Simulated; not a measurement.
**Predicting a coupling of SrMnO3 from a short series in U**

One exchange coupling of SrMnO3 was computed for several values of U. Fit a simple law to all rows but one, and predict the row left out.

Method: PBEsol with U = 4 eV on Mn d; plane-wave spin-polarised DFT, collinear, default PAW files, exchange couplings from one run's states.

In doubt: warnings of the run leave room for a lower electronic state (in some of the runs), so energies may not be the lowest and differences between runs may mislead.

## 1. The starting structure

The structure is hexagonal, space group P6_3mc (No. 186). Conventional cell: a = 5.452 Å, b = 5.452 Å, c = 9.093 Å, α = 90.00°, β = 90.00°, γ = 120.00°. Nearest to Sr lie 12 O at 2.73 to 2.77 Å. Sr has 12 O at 2.73 to 2.85 Å nearest. Mn has 6 O at 1.88 to 1.90 Å nearest. Nearest to Mn lie 6 O at 1.88 to 1.90 Å. Nearest to O lie 2 Mn at 1.88 Å and 4 Sr at 2.73 to 2.77 Å. Nearest to O lie 2 Mn at 1.90 Å and 4 Sr at 2.73 to 2.85 Å. Farther neighbours and most contacts between anions are not listed.

## 2. The reference run

Input file input.yaml:

```yaml
crystal:
  lattice:
    - [5.4523282808, 0.0, 0.0]
    - [-2.7261641404, 4.721854801, 0.0]
    - [0.0, 0.0, 9.09318312]
  atoms:
    - { symbol: Sr, position: [0.66666667, 0.33333333, 0.74860604] }
    - { symbol: Sr, position: [0.33333333, 0.66666667, 0.24860604] }
    - { symbol: Sr, position: [0.0, 0.0, 0.99783367] }
    - { symbol: Sr, position: [0.0, 0.0, 0.49783367] }
    - { symbol: Mn, position: [0.66666667, 0.33333333, 0.38570961], spin: 2.6 }
    - { symbol: Mn, position: [0.33333333, 0.66666667, 0.61207563], spin: -2.6 }
    - { symbol: Mn, position: [0.33333333, 0.66666667, 0.88570961], spin: -2.6 }
    - { symbol: Mn, position: [0.66666667, 0.33333333, 0.11207563], spin: 2.6 }
    - { symbol: O, position: [0.49998326, 0.99996653, 0.99898311] }
    - { symbol: O, position: [3.347e-05, 0.50001674, 0.99898311] }
    - { symbol: O, position: [0.49998326, 0.50001674, 0.99898311] }
    - { symbol: O, position: [0.50001674, 3.347e-05, 0.49898311] }
    - { symbol: O, position: [0.99996653, 0.49998326, 0.49898311] }
    - { symbol: O, position: [0.50001674, 0.49998326, 0.49898311] }
    - { symbol: O, position: [0.36219109, 0.18109554, 0.24894678] }
    - { symbol: O, position: [0.81890446, 0.18109554, 0.24894678] }
    - { symbol: O, position: [0.81890446, 0.63780891, 0.24894678] }
    - { symbol: O, position: [0.63780891, 0.81890446, 0.74894678] }
    - { symbol: O, position: [0.18109554, 0.81890446, 0.74894678] }
    - { symbol: O, position: [0.18109554, 0.36219109, 0.74894678] }
magnetization:
  spin_polarized: true
kpoints:
  mp_grid: { grid: [6, 6, 4] }
  band_path:
    path:
      - [0.0, 0.0, 0.0]
      - [0.5, 0.0, 0.0]
      - [0.5, 0.5, 0.0]
      - [0.0, 0.0, 0.0]
      - [0.0, 0.0, 0.5]
      - [0.5, 0.5, 0.5]
      - [0.0, 0.5, 0.0]
    npoints: 11
hamiltonian:
  xc: pbesol
  hubbard:
    sites: [{ species: Mn, l: d, u_eff: 4.0, starting_ns: occupation_matrices }]
scf:
  occupations: { method: fermi_dirac, width: 0.1 }
  lower_state_search: "off"
output:
  write_bands: true
  eigenstates:
    nscf_kmesh: { grid: [6, 6, 4] }
    top_band: c172
    exchange_couplings: { magnetic: [{ species: Mn }] }
checkpoint:
  read: ground.run
```

Command:

```bash
$ dft run input.yaml --threads 32 --pin off --max-ram 143360MiB --backend cuda --events-out ev --progress --plain --runs-dir out
```

Numbers of over 12 decimals in the logs are rounded to 6 here.

The program printed:

```text
Warning: checkpoint.read: this deck types DFT+U occupations (hamiltonian.hubbard.sites[].starting_ns) that are not shown to be those of the saved run. The run lays them and its moments on the saved charge alone, without the saved matrices and orbitals. Where it can, it adopts starting moments for atoms that the deck gives none. It can end on another state than the saved one. A deck that types no starting_ns takes the saved state as far as its other differences allow
[...]
k-point 23 ↓: bands = ["-71.3840", "-71.3586", "-68.0787", "-68.0507", "-40.3386", "-40.1841", "-40.1841", "-40.1572", "-40.1572", "-40.1330", "-37.1666", "-36.9453", "-36.9453", "-36.9371", "-36.9125", "-36.9125", "-22.9752", "-22.9750", "-22.4584", "-22.4524", "-8.2040", "-8.1941", "-7.3447", "-7.3440", "-7.2269", "-7.1989", "-6.9778", "-6.9466", "-6.7326", "-6.7235", "-6.6936", "-6.6789", "-4.9360", "-4.9338", " [...]
Occupation matrices written to <dir>
[key lines of the parts left out:]
SCF converged after 15 iterations
```

Run time: 23 s. Hardware: 1 × NVIDIA GB200 with 32 threads of Arm Neoverse V2, shared host; peak memory 5.2 GiB.

The state is antiferromagnetic, the couplings are taken by the formula for constrained moments, and E = −Σ J_ij e_i·e_j over ordered pairs of unit vectors. The series follows the Mn–Mn pairs at 3.76 Å that are the strongest in this run. The other runs read the same saved state with another U_eff and converge it again.

## 3. The series

| U (eV) | J (meV) | mean-field temperature (K) | largest moment (μB) | cheapest rotation on the mesh | gap |
| --- | --- | --- | --- | --- | --- |
| 0 | -23.05 | 614 | 2.24 | negative | open |
| 2.4 | ? | ? | ? | ? | ? |
| 4 | -10.73 | 236 | 2.57 | negative | open |
| 5.6 | -7.202 | 179 | 2.72 | not negative | open |

The cheapest rotation is the lowest energy of a small turn of the moments; a negative one marks a state that is not the lowest by its couplings. Wanted: J at U = 2.4 eV.

## 4. The fit

As a first guess: antiferromagnetic exchange by virtual hops, direct or through an anion, goes as t²/(U + Δ) in its simplest form, with a hopping t and an offset Δ that U does not change. Then 1/|J| is a straight line in U: 1/|J| = a + b U.

| x = U | y = 1/\|J\| | x − x̄ | y − ȳ | fit |
| --- | --- | --- | --- | --- |
| 0 | 0.04338 | -3.20 | -0.0484 | 0.04009 |
| 4 | 0.09320 | 0.800 | 0.00139 | 0.1047 |
| 5.6 | 0.1389 | 2.4 | 0.0470 | 0.1306 |

With x̄ = 3.200 and ȳ = 0.09181, least squares gives b = Σ(x − x̄)(y − ȳ)/Σ(x − x̄)² = 0.01616 and a = ȳ − b x̄ = 0.04009. At x = 2.4 the line gives y = 0.07888, so J = -12.7 meV.

## 5. Results

```yaml
j_predicted_by_the_fit: -12.7 meV
j_of_the_withheld_run: -14.6 meV
mean_field_temperature_of_the_withheld_run: 349 K
largest_moment_of_the_withheld_run: 2.44 μB
its_cheapest_rotation_and_gap: negative, open
```

The fit predicts -12.7 meV, and the withheld run gave -14.6 meV: a miss of 13 %. The line holds the rows used within 12 % of J, so the simple law is only rough over this range. No offset Δ is read from this fit. A straight line in J itself holds these rows as well or better (within 7 %), so the series does not single out the hopping form. In 3 of the 4 runs the program gave no Tyablikov temperature (state not lowest). Where the cheapest rotation is negative the state is not the lowest by its own couplings, or nearly so, and the mean-field temperature can be that of another order; the fit is made on J alone.

What this leaves open: Temperatures are mean-field values for classical spins, which lie above the model's own transition. Against total energies, these couplings put the other orders at 18 meV («antiferro q=(0,1/2,0) +−−+−++−», self-consistent 18), 31 meV («antiferro q=(0,0,1/2) +−+−+−+−», self-consistent 32), 61 meV («ferro ++++», self-consistent 63) and 67 meV («antiferro ++−−», self-consistent 64) a magnetic atom above «antiferro +−−+» (free energies at a smearing of 0.1 eV; pairs out to 9.1 Å, the last 1 Å of which moves the sums by up to 0.31 meV; q in fractions of the reciprocal vectors of the smallest cell). The cell is a computed entry of a database, at its computed volume; whether it is the phase that this substance takes at low temperature was not checked, so the results belong to this structure alone. The program's own search for lower states was off in the run that this rests on.

[Logs and program files are shortened in this print: banners, set-up blocks, solver, clock and traceback lines can be left out without a mark of their own.]

[Logs are printed without paths, hosts, clocks, repeated set-up lines and the standing remarks that a program may print on its own settings, such as how far it seeks lower states.]

[Hosts, paths, dates, database ids (printed as entryN), source tags and the programs' standing remarks are cut or masked in the printed files.]

[Where a cell is said to come from a database of computed structures, the database is the Materials Project.]
